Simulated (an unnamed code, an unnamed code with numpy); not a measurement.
# AcCl3: doping and the phonons, part 2 of 2

Wanted: phonon shifts of AcCl3 against carrier density.

unnamed code; DFT LDA, scalar-relativistic, plane waves, PAW.

So far: The structure; Run at the given cell; Ground state, charge -0.32 e/cell.

The database entry behind the starting cell is an old determination (1948), so it need not match the best structure at ambient conditions.

## 4. Phonons, charge -0.32 e/cell

Phonons follow from the second derivative of the energy, found here by linear response.

The input, input.yaml:

```yaml
crystal:
  lattice:
    - [7.6300000976, 0.0, 0.0]
    - [-3.8150000488, 6.6077739154, 0.0]
    - [0.0, 0.0, 4.56]
  atoms:
    - { symbol: Ac, position: [0.3333333333, 0.6666666667, 0.25] }
    - { symbol: Ac, position: [0.6666666667, 0.3333333333, 0.75] }
    - { symbol: Cl, position: [0.395623628, 0.3092786032, 0.25] }
    - { symbol: Cl, position: [0.0863450248, 0.395623628, 0.75] }
    - { symbol: Cl, position: [0.6907213968, 0.0863450248, 0.25] }
    - { symbol: Cl, position: [0.604376372, 0.6907213968, 0.75] }
    - { symbol: Cl, position: [0.9136549752, 0.604376372, 0.25] }
    - { symbol: Cl, position: [0.3092786032, 0.9136549752, 0.75] }
total_charge: -0.32
kpoints:
  mp_grid: { grid: [6, 6, 8] }
hamiltonian:
  xc: lda
scf:
  occupations: { method: fermi_dirac, width: 0.026 }
  n_extra_bands: 14
output:
  eigenvalues: true
phonons:
  method: dfpt
```

Command:

```sh
$ dft run input.yaml --threads 4 --pin off --max-ram 9216MiB --backend cpu --events-out ev --progress --plain --runs-dir out
```

Numbers of over 12 decimals in the logs are rounded to 6 here.

Output:

```text
[...]
zone centre: on kpoints.mp_grid the ground state, and the responses unless they are solved on pairs of k-points, stand on 100 of the mesh's 288 k-points, reduced under 2 symmetry operations, with k and −k counted as one. Each operation leaves every solved displacement unchanged or reverses it
[...]
Crystal: 8 atoms, lattice volume = 229.903 Å³
Basis set: ecut = 590 eV, 7471 PW (Γ), exchange–correlation on 144×144×96 points (8 copies of the dense FFT grid, shifted against one another)
Bands: 57, of which v1, the nominal top of the filled ones, is band 42 counted from 1 (41 counted from 0)
Symmetry: 12 space group operations
k-points: 100 of 288 (irreducible under 2 space group operations, time reversal used)
[...]
SCF iter   1: F=—  HF=-37641.692906 eV  |F-HF|=—  |Δ(HF+E_count)|=         —  Δρ=6.82e-2  dr2=2.91e1  ethr=3.10e-3  ⟨swp⟩=15.9  Hψ=47194  notcnv=0  defer=25
[...]
SCF iter  12: F=-37633.879096 eV  HF=-37633.879096 eV  |F-HF|=1.46e-11  |Δ(HF+E_count)|=  1.09e-10  Δρ=8.09e-8  dr2=6.88e-12  ethr=1.00e-12  ⟨swp⟩=25.9  Hψ=51299  notcnv=0
SCF 1 converged in 12 iterations: F = -37633.879096 eV  dr2 = 6.88e-12
[...]
DFPT response loops at Γ: preconditioner auto → Kerker (q_TF=auto, 2.308 Å⁻¹) (partly filled bands, converged f_vac=0.121); β = 1.00, the filter's whole step (`scf.mixing.beta` (0.50) is not read by the response loops under this deck's `scf.mixing.preconditioner`; to damp them name `kerker` or `kerker_dos`, under which they read `scf.mixing.beta`, and type it under 1.00, their step now; both keys bind the ground state too); Broyden in place of MSR1
SCF converged after 12 iterations
Free energy (F): -37633.879096 eV
[...]
Internal energy: -37633.871800 eV  (E = F + TS)
E sigma→0 (E₀):  -37633.875448 eV
Entropy (-TS):   -0.007296 eV (-0.912 meV/atom)
Fermi energy:    9.778698 eV
[...]
--- Band table (eV; the first three rows and the last of 100) ---
  k-point 0: bands = [... 38 lower, 4.0112, 4.3748, 4.3962, 4.3962, 9.4241, 10.0308, 10.0308, 10.0678, ... 11 higher]
  k-point 1: bands = [... 38 lower, 3.9883, 4.1402, 4.3210, 4.3210, 9.5179, 9.9942, 9.9942, 10.3798, ... 11 higher]
  k-point 2: bands = [... 38 lower, 3.7426, 3.9087, 4.1727, 4.1727, 9.7617, 10.0303, 10.0303, 10.6942, ... 11 higher]
  k-point 99: bands = [... 38 lower, 4.0232, 4.0232, 4.1732, 4.1732, 10.4944, 10.4944, 10.9442, 10.9442, ... 11 higher]
--- Phonons (Γ-DFPT): 5 representative perturbations + reference, on 100 of 288 k-points (Σ response iterations 18) ---
  k mesh reduced under 2 symmetry operations, with k and −k counted as one. Each operation leaves every solved displacement unchanged or reverses it
  ASR residual: 2.810e-4 → 0.000e0 eV/Å²; symmetrization residual: 1.219e-5 eV/Å²
  ASR residual per site (eV/Å²): 2.81e-4 2.81e-4 4.19e-5 4.20e-5 4.02e-5 4.19e-5 4.20e-5 4.02e-5
  Γ frequencies (cm⁻¹): 0.00 0.00 0.00 45.29 45.29 61.73 105.43 134.65 134.65 137.24 145.71 145.71 149.22 149.22 158.22 172.58 172.58 173.56 173.56 183.42 187.94 191.70 191.70 212.59
  non-analytic LO–TO correction: not included (Born effective charges unavailable; polar crystals: no LO–TO splitting at Γ)
```

Elapsed: 8.2 min, on 4 threads of Arm Neoverse V1, shared host; peak memory 5.6 GiB; 32 min of CPU time.

This step gave:

```yaml
point_group: 6/m
```

## 5. Self-consistent run, charge -0.08 e/cell

Changes to input.yaml since step 4:

```diff
@@ -14,3 +14,3 @@
     - { symbol: Cl, position: [0.3092786032, 0.9136549752, 0.75] }
-total_charge: -0.32
+total_charge: -0.08
 kpoints:
@@ -23,4 +23,5 @@
 output:
+  forces: true
+  stress: true
   eigenvalues: true
-phonons:
-  method: dfpt
+  populations: true
```

Output:

```text
[...]
Crystal: 8 atoms, lattice volume = 229.903 Å³
Basis set: ecut = 590 eV, 7471 PW (Γ)
Bands: 57, of which v1, the nominal top of the filled ones, is band 42 counted from 1 (41 counted from 0)
Symmetry: 12 space group operations
[...]
k-points: 40 of 288
[...]
k-point 39: bands = [... 38 lower, 3.9623, 3.9623, 4.1857, 4.1857, 10.7175, 10.7175, 10.7931, 10.7931, ... 11 higher]
--- Löwdin populations: 8 sites ---
  site symbol       q [e]
     0     Ac     20.6319
     1     Ac     20.6319
     2     Cl      7.1116
     3     Cl      7.1116
     4     Cl      7.1116
     5     Cl      7.1116
     6     Cl      7.1116
     7     Cl      7.1116
  spilling = 0.001741 (of n_electrons = 84.080000)
[key lines of the parts left out:]
SCF converged after 9 iterations
Free energy (F): -37636.208258 eV
Fermi energy:    9.588640 eV
P = ⅓ Tr σ = -1.9439 GPa (-19.439 kbar)
```

The job ended after 30 s (4 threads; peak memory 1.4 GiB; 2 min of CPU time).

## 6. Phonons, charge -0.08 e/cell

Changes to input.yaml since step 5:

```diff
@@ -23,5 +23,4 @@
 output:
-  forces: true
-  stress: true
   eigenvalues: true
-  populations: true
+phonons:
+  method: dfpt
```

Output:

```text
[...]
Crystal: 8 atoms, lattice volume = 229.903 Å³
Basis set: ecut = 590 eV, 7471 PW (Γ), exchange–correlation on 144×144×96 points (8 copies of the dense FFT grid, shifted against one another)
Bands: 57, of which v1, the nominal top of the filled ones, is band 42 counted from 1 (41 counted from 0)
Symmetry: 12 space group operations
k-points: 100 of 288 (irreducible under 2 space group operations, time reversal used)
[...]
k-point 1: bands = [... 38 lower, 4.0031, 4.1461, 4.3304, 4.3304, 9.5103, 9.9773, 9.9773, 10.4026, ... 11 higher]
  k-point 2: bands = [... 38 lower, 3.7517, 3.9248, 4.1844, 4.1844, 9.7501, 10.0134, 10.0134, 10.6745, ... 11 higher]
  k-point 99: bands = [... 38 lower, 4.0340, 4.0340, 4.1841, 4.1841, 10.4744, 10.4744, 10.9157, 10.9157, ... 11 higher]
[...]
ASR residual: 2.259e-4 → 0.000e0 eV/Å²; symmetrization residual: 8.446e-6 eV/Å²
[...]
[key lines of the parts left out:]
SCF converged after 11 iterations
Free energy (F): -37636.208258 eV
Fermi energy:    9.588623 eV
```

It took 8.1 min on 4 threads; peak memory 5.5 GiB; 32 min of CPU time.

## 7. Ground state, charge 0 e/cell

Changes to input.yaml since step 6:

```diff
@@ -14,3 +14,2 @@
     - { symbol: Cl, position: [0.3092786032, 0.9136549752, 0.75] }
-total_charge: -0.08
 kpoints:
@@ -23,4 +22,5 @@
 output:
+  forces: true
+  stress: true
   eigenvalues: true
-phonons:
-  method: dfpt
+  populations: true
```

Output:

```text
[...]
Crystal: 8 atoms, lattice volume = 229.903 Å³
Basis set: ecut = 590 eV, 7471 PW (Γ)
Bands: 56, of which v1, the nominal top of the filled ones, is band 42 counted from 1 (41 counted from 0)
Symmetry: 12 space group operations
[...]
k-points: 40 of 288
[...]
k-point 39: bands = [... 38 lower, 3.9653, 3.9653, 4.1893, 4.1893, 10.7110, 10.7110, 10.7854, 10.7854, ... 10 higher]
--- Löwdin populations: 8 sites ---
  site symbol       q [e]
     0     Ac     20.6022
     1     Ac     20.6022
     2     Cl      7.1089
     3     Cl      7.1089
     4     Cl      7.1089
     5     Cl      7.1089
     6     Cl      7.1089
     7     Cl      7.1089
  spilling = 0.001691 (of n_electrons = 84.000000)
[key lines of the parts left out:]
SCF converged after 9 iterations
Free energy (F): -37636.969891 eV
Fermi energy:    6.976185 eV
P = ⅓ Tr σ = -1.8985 GPa (-18.985 kbar)
```

Elapsed: 28 s, on 4 threads; peak memory 1.4 GiB.

At this level the gap is 4.93 eV on the k-mesh of the self-consistent run, which can miss the band edges.

## 8. Phonons, charge 0 e/cell

Changes to input.yaml since step 7:

```diff
@@ -22,5 +22,4 @@
 output:
-  forces: true
-  stress: true
   eigenvalues: true
-  populations: true
+phonons:
+  method: dfpt
```

Output:

```text
[...]
Crystal: 8 atoms, lattice volume = 229.903 Å³
Basis set: ecut = 590 eV, 7471 PW (Γ), exchange–correlation on 144×144×96 points (8 copies of the dense FFT grid, shifted against one another)
Bands: 56, of which v1, the nominal top of the filled ones, is band 42 counted from 1 (41 counted from 0)
Symmetry: 12 space group operations
k-points: 100 of 288 (irreducible under 2 space group operations, time reversal used)
[...]
k-point 1: bands = [... 38 lower, 4.0081, 4.1477, 4.3338, 4.3338, 9.5089, 9.9734, 9.9734, 10.4105, ... 10 higher]
  k-point 2: bands = [... 38 lower, 3.7546, 3.9302, 4.1884, 4.1884, 9.7474, 10.0094, 10.0094, 10.6694, ... 10 higher]
  k-point 99: bands = [... 38 lower, 4.0376, 4.0376, 4.1877, 4.1877, 10.4691, 10.4691, 10.9078, 10.9078, ... 10 higher]
[...]
ASR residual: 6.171e-5 → 0.000e0 eV/Å²; symmetrization residual: 1.915e-5 eV/Å²
[...]
[key lines of the parts left out:]
SCF converged after 12 iterations
Free energy (F): -37636.969891 eV
Fermi energy:    6.976195 eV
```

It took 7.4 min on 4 threads; peak memory 6.2 GiB; 29 min of CPU time.

## 9. Self-consistent run, charge 0.08 e/cell

Changes to input.yaml since step 8:

```diff
@@ -14,2 +14,3 @@
     - { symbol: Cl, position: [0.3092786032, 0.9136549752, 0.75] }
+total_charge: 0.08
 kpoints:
@@ -22,4 +23,5 @@
 output:
+  forces: true
+  stress: true
   eigenvalues: true
-phonons:
-  method: dfpt
+  populations: true
```

Output:

```text
[...]
Crystal: 8 atoms, lattice volume = 229.903 Å³
Basis set: ecut = 590 eV, 7471 PW (Γ)
Bands: 56, of which v1, the nominal top of the filled ones, is band 42 counted from 1 (41 counted from 0)
Symmetry: 12 space group operations
[...]
k-points: 40 of 288
[...]
k-point 39: bands = [... 38 lower, 3.9502, 3.9502, 4.1744, 4.1744, 10.7138, 10.7138, 10.7864, 10.7864, ... 10 higher]
--- Löwdin populations: 8 sites ---
  site symbol       q [e]
     0     Ac     20.5932
     1     Ac     20.5932
     2     Cl      7.0988
     3     Cl      7.0988
     4     Cl      7.0988
     5     Cl      7.0988
     6     Cl      7.0988
     7     Cl      7.0988
  spilling = 0.001676 (of n_electrons = 83.920000)
[key lines of the parts left out:]
SCF converged after 9 iterations
Free energy (F): -37637.328697 eV
Fermi energy:    4.444769 eV
P = ⅓ Tr σ = -1.8187 GPa (-18.187 kbar)
```

Elapsed: 32 s, on 4 threads; peak memory 1.4 GiB.

## 10. Phonons, charge 0.08 e/cell

Changes to input.yaml since step 9:

```diff
@@ -23,5 +23,4 @@
 output:
-  forces: true
-  stress: true
   eigenvalues: true
-  populations: true
+phonons:
+  method: dfpt
```

Output:

```text
[...]
Crystal: 8 atoms, lattice volume = 229.903 Å³
Basis set: ecut = 590 eV, 7471 PW (Γ), exchange–correlation on 144×144×96 points (8 copies of the dense FFT grid, shifted against one another)
Bands: 56, of which v1, the nominal top of the filled ones, is band 42 counted from 1 (41 counted from 0)
Symmetry: 12 space group operations
k-points: 100 of 288 (irreducible under 2 space group operations, time reversal used)
[...]
k-point 1: bands = [... 38 lower, 3.9922, 4.1355, 4.3170, 4.3170, 9.5128, 9.9759, 9.9759, 10.4163, ... 10 higher]
  k-point 2: bands = [... 38 lower, 3.7404, 3.9146, 4.1725, 4.1725, 9.7514, 10.0120, 10.0120, 10.6721, ... 10 higher]
  k-point 99: bands = [... 38 lower, 4.0225, 4.0225, 4.1727, 4.1727, 10.4711, 10.4711, 10.9101, 10.9101, ... 10 higher]
[...]
ASR residual: 9.107e-5 → 0.000e0 eV/Å²; symmetrization residual: 1.980e-5 eV/Å²
[...]
[key lines of the parts left out:]
SCF converged after 12 iterations
Free energy (F): -37637.328697 eV
Fermi energy:    4.444831 eV
```

Wall time 7.9 min (4 threads); peak memory 6.2 GiB; 31 min of CPU time.

## 11. Ground state, charge 0.32 e/cell

Changes to input.yaml since step 10:

```diff
@@ -14,3 +14,3 @@
     - { symbol: Cl, position: [0.3092786032, 0.9136549752, 0.75] }
-total_charge: 0.08
+total_charge: 0.32
 kpoints:
@@ -23,4 +23,5 @@
 output:
+  forces: true
+  stress: true
   eigenvalues: true
-phonons:
-  method: dfpt
+  populations: true
```

Output:

```text
[...]
Crystal: 8 atoms, lattice volume = 229.903 Å³
Basis set: ecut = 590 eV, 7471 PW (Γ)
Bands: 56, of which v1, the nominal top of the filled ones, is band 42 counted from 1 (41 counted from 0)
Symmetry: 12 space group operations
[...]
k-points: 40 of 288
[...]
k-point 39: bands = [... 38 lower, 3.9047, 3.9047, 4.1295, 4.1295, 10.7210, 10.7210, 10.7886, 10.7886, ... 10 higher]
--- Löwdin populations: 8 sites ---
  site symbol       q [e]
     0     Ac     20.5663
     1     Ac     20.5663
     2     Cl      7.0684
     3     Cl      7.0684
     4     Cl      7.0684
     5     Cl      7.0684
     6     Cl      7.0684
     7     Cl      7.0684
  spilling = 0.001634 (of n_electrons = 83.680000)
[key lines of the parts left out:]
SCF converged after 9 iterations
Free energy (F): -37638.381597 eV
Fermi energy:    4.339477 eV
P = ⅓ Tr σ = -1.5771 GPa (-15.771 kbar)
```

Run time: 29 s. Hardware: 4 threads; peak memory 1.4 GiB.

## 12. Phonons, charge 0.32 e/cell

Changes to input.yaml since step 11:

```diff
@@ -23,5 +23,4 @@
 output:
-  forces: true
-  stress: true
   eigenvalues: true
-  populations: true
+phonons:
+  method: dfpt
```

Output:

```text
[...]
Crystal: 8 atoms, lattice volume = 229.903 Å³
Basis set: ecut = 590 eV, 7471 PW (Γ), exchange–correlation on 144×144×96 points (8 copies of the dense FFT grid, shifted against one another)
Bands: 56, of which v1, the nominal top of the filled ones, is band 42 counted from 1 (41 counted from 0)
Symmetry: 12 space group operations
k-points: 100 of 288 (irreducible under 2 space group operations, time reversal used)
[...]
k-point 1: bands = [... 38 lower, 3.9456, 4.0964, 4.2671, 4.2671, 9.5236, 9.9827, 9.9827, 10.4330, ... 10 higher]
  k-point 2: bands = [... 38 lower, 3.6978, 3.8687, 4.1255, 4.1255, 9.7628, 10.0194, 10.0194, 10.6795, ... 10 higher]
  k-point 99: bands = [... 38 lower, 3.9770, 3.9770, 4.1276, 4.1276, 10.4767, 10.4767, 10.9164, 10.9164, ... 10 higher]
[...]
ASR residual: 1.278e-4 → 0.000e0 eV/Å²; symmetrization residual: 1.851e-5 eV/Å²
[...]
[key lines of the parts left out:]
SCF converged after 12 iterations
Free energy (F): -37638.381597 eV
Fermi energy:    4.339521 eV
```

Run time: 7.6 min. Hardware: 4 threads; peak memory 6.2 GiB.

## 13. The series

This step: DFT LDA, scalar-relativistic, plane waves, PAW (unnamed code with numpy post-processing).

At the cell of the ground state; adiabatic phonons, no LO-TO term. Series, by row:

| cell charge x on a uniform background (positive: holes) (e/cell) | carriers (cm^-3) | pressure change (GPa) | gap between the band sets (eV) | Fermi level - valence top (eV) | largest force component (eV/Å) | highest Γ mode (cm⁻¹) | lowest optical Γ mode (cm⁻¹) | lowest mode off Γ (cm⁻¹) |
| --- | --- | --- | --- | --- | --- | --- | --- | --- |
| -0.32 | 1.39e21 | -0.154 | 4.955 | 5.31 | 0.072 | 212.6 | 45.3 | - |
| -0.08 | 3.48e20 | -0.046 | 4.938 | 5.108 | 0.0247 | 229.5 | 63 | - |
| 0 | 0 | 0 | 4.933 | - | 0 | 235.7 | 62.8 | - |
| 0.08 | 3.48e20 | 0.08 | 4.955 | -0.0221 | 0.01 | 233.7 | 62.7 | - |
| 0.32 | 1.39e21 | 0.321 | 5.017 | -0.0764 | 0.0348 | 228.1 | 62.1 | - |

Frequency against cell charge x on a uniform background (positive: holes):

| cell charge x on a uniform background (positive: holes) (e/cell) | highest Γ mode (cm⁻¹) | lowest optical Γ mode (cm⁻¹) |
| --- | --- | --- |
| -0.320 | 213 | 45.3 |
| -0.080 | 230 | 63 |
| 0.000 | 236 | 62.8 |
| 0.080 | 234 | 62.7 |
| 0.320 | 228 | 62.1 |

## 14. What came out

```yaml
cell_charge_x_on_a_uniform_background_positive_holes_e_cell_first_and_last: -0.32 and 0.32
pressure_change_gpa_first_and_last: -0.154 and 0.321
gap_between_the_band_sets_ev_first_and_last: 4.955 and 5.017
fermi_level_valence_top_ev_first_and_last: 5.310 and -0.0764
largest_force_component_ev_a_first_and_last: 0.072 and 0.0348
highest_gamma_mode_cm_minus1_first_and_last: 212.6 and 228.1
lowest_optical_gamma_mode_cm_minus1_first_and_last: 45.3 and 62.1
```

With electrons at 1.4e21 cm⁻³ the highest zone-centre frequency falls by 9.8 %. With holes at 1.4e21 cm⁻³ the highest zone-centre frequency falls by 3.2 %. The highest zone-centre frequency goes from 236 to 228 cm⁻¹ at the last point. Frequencies are ranked by size, not followed by pattern, so where modes cross a single mode can soften far more than these figures show. In the members of the series only the zone centre was solved for the phonons. The ions stay at the places of the neutral crystal. The added charge is neutralised by a uniform background, so no dopant atoms are present, and the pressure of such a cell depends on that convention. Spin–orbit coupling is left out, which can shift and split bands of the heavier elements.

[Launcher and loader lines and one remark on files are left out of these logs.]

[Logs are printed without paths, hosts, clocks, repeated set-up lines and the standing remarks that a program may print on its own settings, such as how far it seeks lower states.]

[Hosts, paths, dates, database ids (printed as entryN), source tags and the programs' standing remarks are cut or masked in the printed files.]
